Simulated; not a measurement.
# Bilayer H-MoS2 in a field along the normal: induced dipole (PBEsol)

A gate puts a field across bilayer H-MoS2. How large is the induced dipole, and what happens to the gap?

All values are computed: unnamed code, PBEsol, plane waves, no spin–orbit coupling; sawtooth field with a dipole correction, atoms held at their zero-field places, cell area 8.7 Å². The field is the one in the vacuum. Energy changes count from the zero-field run.

```
field (V/Å)  dipole (e·Å)  energy change (meV)  gap on the path (eV)
       0.05         0.025                 -0.6                  0.87
        0.1         0.049                 -2.5                  0.85
        0.2         0.098                 -9.8                  0.82
        0.3             ?                    ?                     ?
        0.4         0.196                -39.2                  0.73
```

**Fit.** A least-squares line through the shown values, as rounded, is dipole = 0.000 + 0.489 × field (V/Å); it misses them by 0.001 e·Å at most. The fit misses the rows by 0.000 e·Å on average, and their plain mean by 0.055 e·Å, so the fit does better. The slope is the electronic polarisability of the cell, α = 0.489 e·Å²/V. It also sets the energy, −αF²/2 for a sheet without a dipole of its own: -39.1 meV at 0.4 V/Å. From the weakest to the strongest field the gap on the path changes by -0.14 eV, since the field shifts the levels of one sheet against the other.

**The withheld row.** The prediction is 0.000 + 0.489 × (0.3) = 0.147 e·Å. The run gave dipole 0.147 e·Å, energy change -22.1 meV, gap on the path 0.78 eV. The miss in dipole is +0.000 e·Å, within the scatter of the fitted rows. The mean of the shown rows would have missed by +0.055 e·Å.

Ions don't move, so the lattice part of the screening is missing; semilocal functionals overestimate polarisabilities somewhat.

Wall times in the study that this comes from, which may hold more runs than are used here (MoS2, 6 atoms, k-mesh 12×12×1, cutoff 420 eV), all on 4 threads of Intel Xeon at 2.50GHz (Skylake/Cascade Lake), shared host:

| run | level | runs | wall time |
| --- | --- | --- | --- |
| relaxation of atoms | PBEsol+D3(BJ) | 1 | 22 s |
| SCF, states at listed k-points and DOS | PBEsol | 1 | 19 s |
| SCF and bands | PBEsol | 5 | 28 to 30 s each |

[Logs are printed without paths, hosts, clocks, repeated set-up lines and the standing remarks that a program may print on its own settings, such as how far it seeks lower states.]
